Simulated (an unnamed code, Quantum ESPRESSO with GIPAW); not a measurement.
# KSO2F: reducing one 39K shielding tensor by hand

A GIPAW calculation (PBEsol, plane-wave PAW, Quantum ESPRESSO with GIPAW in a patched development version; no macroscopic shape term) gives this shielding tensor, in ppm and Cartesian axes, for one K site of KSO2F (atom 1; KF3O6; site symmetry m):

```
   1192.19        0.00        4.66
      0.00     1200.64        0.00
      2.93        0.00     1212.81
```

The cell is the P2_1/m form of a database entry, atoms relaxed, static and at 0 K.

**Task.** Find the isotropic shielding, the principal values, span and skew, and the reduced anisotropy and asymmetry.

1. The isotropic value is a third of the trace: (1192.19 + 1200.64 + 1212.81) / 3 = 1201.9 ppm.

2. Line positions depend to first order on the symmetric part alone, (σ + σᵀ)/2. The antisymmetric part, at most 0.9 ppm here, drops out. Less the isotropic value, the symmetric part is

```
     -9.69        0.00        3.80
      0.00       -1.24        0.00
      3.80        0.00       10.93
```

3. For this traceless matrix D, let p = tr(D²)/6 = 40.62 and q = det(D)/2 = 74.59. With φ = arccos(q / p^(3/2)) / 3 = 24.42°, the eigenvalues are 2√p cos(φ + 120°·m): 11.6, -1.2 and -10.4. So σ11 = 1191.5, σ22 = 1200.6 and σ33 = 1213.5 ppm.

4. Span Ω = σ33 − σ11 = 22.0 ppm. Skew κ = 3(σ_iso − σ22)/Ω = 0.17.

5. In the Haeberlen order, zz is the value farthest from σ_iso (1213.5), yy the nearest (1200.6). The reduced anisotropy is σ_zz − σ_iso = 11.6 ppm and η = (σ_yy − σ_xx)/(σ_zz − σ_iso) = 0.79.

6. From the shielding alone, a static powder pattern of a rigid site is 22.0 ppm wide, with its peak 12.8 ppm from the most shielded edge; the quadrupolar coupling of this nucleus reshapes it and can swamp it.

Measured cost of this study's runs, whether or not they are used above (PBEsol, KSO2F, 10 atoms, k-mesh 4×3×3, cutoff 55 Ry), all on 4 MPI ranks of Arm Neoverse V1, shared host:

| program | run | wall time |
| --- | --- | --- |
| Quantum ESPRESSO's pw.x | SCF | 1.8 min |
| Quantum ESPRESSO's gipaw.x | NMR shieldings | 12 min |

Each time is that of one step. Some steps read the files of earlier runs, which need not all be listed here.

[Banner, clock, file and message-heading lines were taken out of the pw.x and gipaw.x logs.]

[Logs are printed without paths, hosts, clocks, repeated set-up lines and the standing remarks that a program may print on its own settings, such as how far it seeks lower states.]

[Hosts, paths, dates, database ids (printed as entryN), source tags and the programs' standing remarks are cut or masked in the printed files.]

[This study's Quantum ESPRESSO runs used a patched development version (8.0dev).]
